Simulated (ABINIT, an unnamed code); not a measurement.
# KBr (Fm-3m): response to strain, field and displacements, part 3 of 3

How stiff is KBr (Fm-3m), and how do its ions respond?

ABINIT 10.8.3; DFT LDA, scalar-relativistic, plane waves, JTH PAW pseudopotentials.

So far. Step 5 (Zone-centre response): The acoustic modes at Γ come out as far as 6.0 cm⁻¹ from zero, where they should vanish, a small numerical error; the Born charges miss their sum rule by 7.7e-4 e, which is good. Step 6 (Modes with the sum rule): The rule moves no optical mode by more than 0.3 cm⁻¹.

## (8) Finite strains in the unnamed code

Finite strains of the cell give the same constants by another road.

This step: DFT LDA, scalar-relativistic, plane waves, PAW (unnamed code).

Contents of input.yaml:

```yaml
crystal:
  lattice:
    - [-3.1909750039, 0.0, 3.1909750039]
    - [0.0, 3.1909750039, 3.1909750039]
    - [-3.1909750039, 3.1909750039, 0.0]
  atoms:
    - { symbol: K, position: [0.0, 0.0, 0.0] }
    - { symbol: Br, position: [0.5, 0.5, 0.5] }
kpoints:
  mp_grid: { grid: [6, 6, 6] }
hamiltonian:
  xc: lda
scf:
  occupations: { method: fixed }
output:
  forces: true
  stress: true
  eigenvalues: true
elastic:
  mode: relaxed_ion
```

Started as:

```bash
$ dft run input.yaml --threads 4 --pin off --max-ram 8192MiB --backend cpu --events-out ev --progress --plain --runs-dir out
```

Numbers of over 12 decimals in the logs are rounded to 6 here.

Output:

```text
Engine: dft, aarch64-unknown-linux-gnu
Pseudopotentials: kind: paw
Pseudopotential: K, paw, valence charge 9, recommended cutoff 420 eV (normal), K.paw
Pseudopotential: Br, paw, valence charge 7, recommended cutoff 420 eV (normal), Br.paw
Functional definition: SPW92
  exchange = slater_x
  correlation = pw_c
Crystal: 2 atoms, lattice volume = 64.983 Å³
Basis set: ecut = 420 eV, 1243 PW (Γ)
Bands: 12, of which v1, the nominal top of the filled ones, is band 8 counted from 1 (7 counted from 0)
Symmetry: 48 space group operations
Space group: Fm-3m (ITA 225), of the structure as read, at distance tolerance 4.0e-5 Å
k-points: 16 of 216
Non-local potential: K, projectors of the file, l = 0: 3, l = 1: 2, l = 2: 2
Non-local potential: Br, projectors of the file, l = 0: 2, l = 1: 2, l = 2: 2
PAW form: soft (Blöchl's): semilocal exchange-correlation on the pseudo side does not see the compensation charge
PAW frozen core: K, regenerated for the run's functional, and the local potential with it (the file was generated under x = pbe(κ = 0.804, μ = 0.219515), c = pbe(β = 0.066725))
PAW frozen core: Br, regenerated for the run's functional, and the local potential with it (the file was generated under x = pbe(κ = 0.804, μ = 0.219515), c = pbe(β = 0.066725))
PAW one-centre angular grid: K, 110 points (default); XC on 64 Gauss nodes
PAW one-centre angular grid: Br, 110 points (default); XC on 64 Gauss nodes
Initial density: superposition of atomic densities (neutral atoms: chi_scale 0, normalization atom), corrected by the library's trained network
Initial wavefunctions: pseudopotential atomic-orbital guess
Functional: x = slater, c = lda
SCF iter   1: F=—  HF=-4193.641100 eV  |F-HF|=—  |Δ(HF+E_count)|=         —  Δρ=4.96e-3  dr2=9.62e-3  ethr=1.77e-3  ⟨swp⟩=5.3  Hψ=1050  notcnv=0  defer=28
preconditioner: auto → none  [insulator: Δε(μ)=4.271 eV  Ē_g=14.642 eV  n_scr=14 (ndim 8)  ℏωp=17.2 eV  f_vac=0.042  ε∞_Penn≈2.4]
SCF iter   2: F=—  HF=-4193.638294 eV  |F-HF|=—  |Δ(HF+E_count)|=   2.81e-3  Δρ=2.41e-3  dr2=1.77e-3  ethr=6.01e-5  ⟨swp⟩=2.4  Hψ=425  notcnv=0  defer=30
SCF iter   3: F=—  HF=-4193.637858 eV  |F-HF|=—  |Δ(HF+E_count)|=   4.36e-4  Δρ=2.03e-4  dr2=1.82e-5  ethr=1.11e-5  ⟨swp⟩=1.0  Hψ=192  notcnv=0  defer=30
SCF iter   4: F=—  HF=-4193.637855 eV  |F-HF|=—  |Δ(HF+E_count)|=   2.89e-6  Δρ=3.04e-5  dr2=5.06e-7  ethr=1.14e-7  ⟨swp⟩=2.0  Hψ=320  notcnv=0  defer=23
SCF iter   5: F=—  HF=-4193.637853 eV  |F-HF|=—  |Δ(HF+E_count)|=   1.75e-6  Δρ=1.47e-5  dr2=4.75e-8  ethr=3.17e-9  ⟨swp⟩=2.0  Hψ=295  notcnv=0  defer=1
SCF iter   6: F=—  HF=-4193.637853 eV  |F-HF|=—  |Δ(HF+E_count)|=   4.98e-9  Δρ=2.69e-6  dr2=5.69e-9  ethr=2.97e-10  ⟨swp⟩=2.1  Hψ=316  notcnv=0  defer=1
SCF iter   7: F=—  HF=-4193.637853 eV  |F-HF|=—  |Δ(HF+E_count)|=   1.64e-9  Δρ=1.19e-6  dr2=9.03e-10  ethr=3.55e-11  ⟨swp⟩=2.6  Hψ=275  notcnv=0  defer=1
SCF iter   8: F=—  HF=-4193.637853 eV  |F-HF|=—  |Δ(HF+E_count)|=  3.47e-10  Δρ=2.02e-7  dr2=2.45e-11  ethr=5.65e-12  ⟨swp⟩=2.9  Hψ=315  notcnv=0  defer=1
SCF iter   9: F=—  HF=-4193.637853 eV  |F-HF|=—  |Δ(HF+E_count)|=  1.27e-11  Δρ=1.27e-8  dr2=1.03e-13  ethr=1.53e-13 (applied; sched 1.00e-12)  ⟨swp⟩=2.8  Hψ=309  notcnv=0  defer=1
SCF iter  10: F=-4193.637853 eV  HF=-4193.637853 eV  |F-HF|=0.00e0  |Δ(HF+E_count)|=    0.00e0  Δρ=1.61e-9  dr2=1.29e-15  ethr=1.00e-12  ⟨swp⟩=6.9  Hψ=1067  notcnv=0
SCF 1 converged in 10 iterations: F = -4193.637853 eV  dr2 = 1.29e-15
  greatest PAW one-centre occupation: 0.985 electrons in one spin orbital (limit 2), on the K atom at site 0 (counted from 0), in its partial waves of l = 0
Crystal: 2 atoms, lattice volume = 64.723 Å³
Symmetry: 16 space group operations
k-points: 30 of 216
Initial density: handed on by an earlier stage of this run
Initial wavefunctions: those handed on with the density
[...]
preconditioner: auto → none  [insulator: Δε(μ)=4.315 eV  Ē_g=14.686 eV  n_scr=14 (ndim 8)  ℏωp=17.3 eV  f_vac=0.029  ε∞_Penn≈2.4]
[...]
SCF 2 converged in 8 iterations: F = -4193.637847 eV  dr2 = 2.04e-15
Crystal: 2 atoms, lattice volume = 65.243 Å³
[...]
preconditioner: auto → none  [insulator: Δε(μ)=4.294 eV  Ē_g=14.668 eV  n_scr=14 (ndim 8)  ℏωp=17.2 eV  f_vac=0.033  ε∞_Penn≈2.4]
[...]
SCF 3 converged in 5 iterations: F = -4193.637539 eV  dr2 = 6.87e-14
Crystal: 2 atoms, lattice volume = 65.113 Å³
[...]
preconditioner: auto → none  [insulator: Δε(μ)=4.300 eV  Ē_g=14.674 eV  n_scr=14 (ndim 8)  ℏωp=17.2 eV  f_vac=0.032  ε∞_Penn≈2.4]
[...]
SCF 4 converged in 4 iterations: F = -4193.637734 eV  dr2 = 2.75e-15
Crystal: 2 atoms, lattice volume = 64.853 Å³
[...]
preconditioner: auto → none  [insulator: Δε(μ)=4.311 eV  Ē_g=14.684 eV  n_scr=14 (ndim 8)  ℏωp=17.3 eV  f_vac=0.031  ε∞_Penn≈2.4]
[...]
SCF 5 converged in 3 iterations: F = -4193.637889 eV  dr2 = 7.28e-14
Symmetry: 8 space group operations
k-points: 46 of 216
[...]
preconditioner: auto → none  [insulator: Δε(μ)=4.301 eV  Ē_g=14.677 eV  n_scr=14 (ndim 8)  ℏωp=17.2 eV  f_vac=0.032  ε∞_Penn≈2.4]
[...]
SCF 6 converged in 6 iterations: F = -4193.637833 eV  dr2 = 2.08e-14
[...]
preconditioner: auto → none  [insulator: Δε(μ)=4.302 eV  Ē_g=14.677 eV  n_scr=14 (ndim 8)  ℏωp=17.2 eV  f_vac=0.031  ε∞_Penn≈2.4]
[...]
SCF iter   3: F=—  HF=-4193.637833 eV  |F-HF|=—  |Δ(HF+E_count)|=  5.78e-10  Δρ=7.66e-8  dr2=1.07e-12  ethr=3.05e-13 (applied; sched 1.00e-12)  ⟨swp⟩=1.3  Hψ=650  notcnv=0  defer=50
SCF iter   4: F=-4193.637833 eV  HF=-4193.637833 eV  |F-HF|=9.09e-13  |Δ(HF+E_count)|=  4.55e-12  Δρ=9.27e-9  dr2=3.43e-14  ethr=1.00e-12  ⟨swp⟩=5.0  Hψ=2103  notcnv=0
SCF 7 converged in 4 iterations: F = -4193.637833 eV  dr2 = 3.43e-14
SCF iter   1: F=—  HF=-4193.637846 eV  |F-HF|=—  |Δ(HF+E_count)|=         —  Δρ=5.34e-7  dr2=1.85e-11  ethr=1.00e-12  ⟨swp⟩=6.7  Hψ=3688  notcnv=0  defer=64
preconditioner: auto → none  [insulator: Δε(μ)=4.304 eV  Ē_g=14.678 eV  n_scr=14 (ndim 8)  ℏωp=17.2 eV  f_vac=0.032  ε∞_Penn≈2.4]
SCF iter   2: F=—  HF=-4193.637846 eV  |F-HF|=—  |Δ(HF+E_count)|=  4.00e-11  Δρ=2.67e-7  dr2=4.53e-12  ethr=1.16e-13 (applied; sched 1.00e-12)  ⟨swp⟩=1.4  Hψ=982  notcnv=0  defer=64
SCF iter   3: F=—  HF=-4193.637846 eV  |F-HF|=—  |Δ(HF+E_count)|=  1.27e-11  Δρ=1.28e-8  dr2=1.46e-13  ethr=2.83e-14 (applied; sched 1.00e-12)  ⟨swp⟩=2.1  Hψ=777  notcnv=0  defer=64
SCF iter   4: F=-4193.637846 eV  HF=-4193.637846 eV  |F-HF|=9.09e-13  |Δ(HF+E_count)|=  1.82e-12  Δρ=3.12e-9  dr2=2.05e-15  ethr=1.00e-12  ⟨swp⟩=4.9  Hψ=1895  notcnv=0
SCF 8 converged in 4 iterations: F = -4193.637846 eV  dr2 = 2.05e-15
SCF iter   1: F=—  HF=-4193.637846 eV  |F-HF|=—  |Δ(HF+E_count)|=         —  Δρ=5.34e-7  dr2=1.87e-11  ethr=1.00e-12  ⟨swp⟩=6.1  Hψ=3669  notcnv=0  defer=62
preconditioner: auto → none  [insulator: Δε(μ)=4.304 eV  Ē_g=14.677 eV  n_scr=14 (ndim 8)  ℏωp=17.2 eV  f_vac=0.032  ε∞_Penn≈2.4]
SCF iter   2: F=—  HF=-4193.637846 eV  |F-HF|=—  |Δ(HF+E_count)|=  4.27e-11  Δρ=2.68e-7  dr2=4.56e-12  ethr=1.17e-13 (applied; sched 1.00e-12)  ⟨swp⟩=1.5  Hψ=997  notcnv=0  defer=62
SCF iter   3: F=—  HF=-4193.637846 eV  |F-HF|=—  |Δ(HF+E_count)|=  1.27e-11  Δρ=1.37e-8  dr2=1.72e-13  ethr=2.85e-14 (applied; sched 1.00e-12)  ⟨swp⟩=2.2  Hψ=792  notcnv=0  defer=62
SCF iter   4: F=-4193.637846 eV  HF=-4193.637846 eV  |F-HF|=1.82e-12  |Δ(HF+E_count)|=    0.00e0  Δρ=3.56e-9  dr2=2.74e-15  ethr=1.00e-12  ⟨swp⟩=5.0  Hψ=1919  notcnv=0
SCF 9 converged in 4 iterations: F = -4193.637846 eV  dr2 = 2.74e-15
SCF converged after 10 iterations
Free energy (F): -4193.637853 eV
Harris-Foulkes:  -4193.637853 eV  (|F-HF|=0.00e0)
Internal energy: -4193.637853 eV  (E = F + TS)
E sigma→0 (E₀):  -4193.637853 eV
Fermi energy:    1.517443 eV
--- Per-component energies (eV) ---
  E_band       = -124.719534
  E_kinetic    = 389.053688
  E_local      = -800.305037  (includes V_loc(G=0)·N_el)
  E_nonlocal   = 87.257492
  E_hartree    = 255.803010
  E_xc         = -395.255966
  E_vxc        = -269.720255  (∫ρ·V_xc dr)
  E_paw        = -2903.336349  (= ΣΔE_a)
  E_vpaw       = -42.611438  (= ΣTr[D̂ρ^β])
  E_aug_tail   = -0.000003  (compensation charges beyond the density's cutoff)
  E_ewald      = -827.318700
  E_core_change = 0.464011  (= ΣΔE_core)
  E_smearing   = -0.000000  (= −TS)
  E_closure    = 0.000000  (closes the sum)
  Σ components = -4193.637853   (vs F -4193.637853, Δ=0.00e0)
--- Forces (eV/Å), atoms counted from 1 ---
  atom   1  K      0.00000000     0.00000000     0.00000000
  atom   2  Br    -0.00000000    -0.00000000    -0.00000000
  max |Σ_I F_I| component: 1.33e-29 eV/Å
--- Stress (GPa, compression-positive) ---
       -0.097491       0.000000      -0.000000
        0.000000      -0.097491      -0.000000
       -0.000000       0.000000      -0.097491
  P = ⅓ Tr σ = -0.0975 GPa (-0.975 kbar)
--- Band table (eV; the first three rows and the last of 16) ---
  k-point 0: bands = [... 4 lower, -9.4364, 1.5174, 1.5174, 1.5174, 5.8241, 8.8705, 8.8705, 8.8705]
  k-point 1: bands = [... 4 lower, -9.3597, 1.0482, 1.3964, 1.3964, 6.5708, 8.7360, 9.2312, 9.2312]
  k-point 2: bands = [... 4 lower, -9.2168, 0.3405, 1.1734, 1.1734, 7.6499, 9.1886, 10.1963, 10.1963]
  k-point 15: bands = [... 4 lower, -9.3680, 0.6767, 0.9164, 0.9810, 7.7948, 9.5395, 9.7638, 10.8889]
--- Elastic constants: 2 strain directions × 4 members + reference (group order 48) ---
  dense FFT box of the reference and of every strained cell: 32×32×32
  strains applied: 11, 23; error gains: componentwise 1.00 (the most a stress slope's error grows in a printed constant), spectral 1.73 (1 for all six strains in a standard setting)
  C = ∂σ_k/∂η_j (tension-positive GPa; Voigt order 11 22 33 23 13 12):
        49.028      5.168      5.168     -0.000      0.000     -0.000
         5.168     49.028      5.168      0.000      0.000     -0.000
         5.168      5.168     49.028     -0.000      0.000     -0.000
         0.000      0.000      0.000      5.119      0.000     -0.000
        -0.000      0.000     -0.000     -0.000      5.119      0.000
         0.000     -0.000      0.000     -0.000      0.000      5.119
  reference stress σ⁰ (GPa):      0.097      0.097      0.097      0.000      0.000     -0.000
  C* (energy form; C + prestress term) asymmetry max|C*_kj − C*_jk| = 8.882e-16 GPa — a small one proves nothing (zero by symmetry where the batch's group is 432, −43m or m−3m); a large one is finite-difference/SCF noise where every solve meets its electron count
  moduli (Voigt/Reuss/Hill, GPa): K = 19.79/19.79/19.79   G = 11.84/7.38/9.61   E = 24.82   ν = 0.291
  mechanically stable: yes (min eigenvalue of sym C = 5.12 GPa)
  strain η (Voigt 11):  stress-route row diagonal C_11 = 49.03 GPa, energy-path curvature d²(F+E_count+ΔE)/dδ²/Ω₀ = 48.99 GPa
    cells at ±δ against ±2δ: C21 5.17 and 5.17 GPa, apart by 0.01 % of the column's largest entry
         δ    σ_11 (GPa)             F (eV)   n_scf  n_hpsi   n_pw
    -4.000e-3      -0.1042       -4193.6378466       8    7368   1289   relax 0 steps, max|allowed force component| 0.00e0 eV/Å
    -2.000e-3      -0.0020       -4193.6378895       3    5134   1301   relax 0 steps, max|allowed force component| 3.16e-30 eV/Å
     2.000e-3       0.1941       -4193.6377337       4    5277   1303   relax 0 steps, max|allowed force component| 7.89e-31 eV/Å
     4.000e-3       0.2880       -4193.6375386       5    5731   1303   relax 0 steps, max|allowed force component| 1.18e-30 eV/Å
  strain η (Voigt 23):  stress-route row diagonal C_44 = 5.12 GPa, energy-path curvature d²(F+E_count+ΔE)/dδ²/Ω₀ = 5.06 GPa
    cells at ±δ against ±2δ: C44 5.12 and 5.12 GPa, apart by 0.00 % of the column's largest entry
         δ    σ_23 (GPa)             F (eV)   n_scf  n_hpsi   n_pw
    -4.000e-3      -0.0205       -4193.6378334       6   10203   1300   relax 0 steps, max|allowed force component| 2.45e-29 eV/Å
    -2.000e-3      -0.0102       -4193.6378462       4    8021   1303   relax 0 steps, max|allowed force component| 2.02e-30 eV/Å
     2.000e-3       0.0102       -4193.6378463       4    7986   1303   relax 0 steps, max|allowed force component| 2.76e-30 eV/Å
     4.000e-3       0.0205       -4193.6378334       4    7893   1300   relax 0 steps, max|allowed force component| 2.68e-29 eV/Å
```

It took 3.8 s on 4 threads of Arm Neoverse V1, shared host; peak memory 0.34 GiB.

Numbers from this step:

```
pressure          : -0.09749 GPa
gap on the k-mesh : 4.307 eV
```

The Voigt bulk modulus by finite strains is 19.79 GPa.

## (9) The two compared

The two runs side by side. Further quantities:

```csv
quantity,ABINIT,unnamed code
C11 (GPa),50.04,49.03
C12 (GPa),5.31,5.17
C13 (GPa),5.31,5.17
C22 (GPa),50.04,49.03
C23 (GPa),5.31,5.17
C33 (GPa),50.04,49.03
C44 (GPa),5.01,5.12
C55 (GPa),5.01,5.12
C66 (GPa),5.01,5.12
```

## (10) What came out

```yaml
space_group_after_relaxation: Fm-3m
volume_per_atom: 32.5 Å³
highest_optical_zone_centre_mode_no_lo_to_term: 129.8 cm⁻¹
highest_mode_moved_by_the_lo_to_term: 172.3 cm⁻¹
mean_high_frequency_dielectric_constant: 2.70
largest_born_charge_in_size_third_of_the_trace: 1.10 e
mean_static_dielectric_constant: 4.76
c11_c33_c44_c12_relaxed_ions: 50.04, 50.04, 5.01, 5.31 GPa
imaginary_optical_modes_at_the_zone_centre_no_q_mesh_in_this_session: none
```

What this shows: KBr (Fm-3m) has a bulk modulus of 20.22 GPa (Voigt mean, relaxed ions). With an inversion centre the piezoelectric tensor vanishes by symmetry. At the LDA level the optical modes of KBr (Fm-3m) at the zone centre (no LO-TO term) lie at 130 cm⁻¹. Along the directions run, the highest mode that the macroscopic field moves lies at 172 cm⁻¹. Lattice motion raises the mean dielectric constant from 2.697 to 4.755. Clamped and relaxed constants agree within 0.5 GPa. Strain response and finite strains agree within 2.0 % of the largest constant. The Born charge of K is 1.096 e against a formal charge of +1, close to the ionic value. The Lyddane-Sachs-Teller relation holds: (ωLO/ωTO)² is 1.76 and ε₀/ε∞ is 1.76. These are harmonic frequencies at zero temperature: anharmonic shifts and linewidths and thermal expansion are left out.

[Host names and launcher messages were left out of these logs when they were recorded.]

[Logs are printed without paths, hosts, clocks, repeated set-up lines and the standing remarks that a program may print on its own settings, such as how far it seeks lower states.]

[Hosts, paths, dates, database ids (printed as entryN), source tags and the programs' standing remarks are cut or masked in the printed files.]
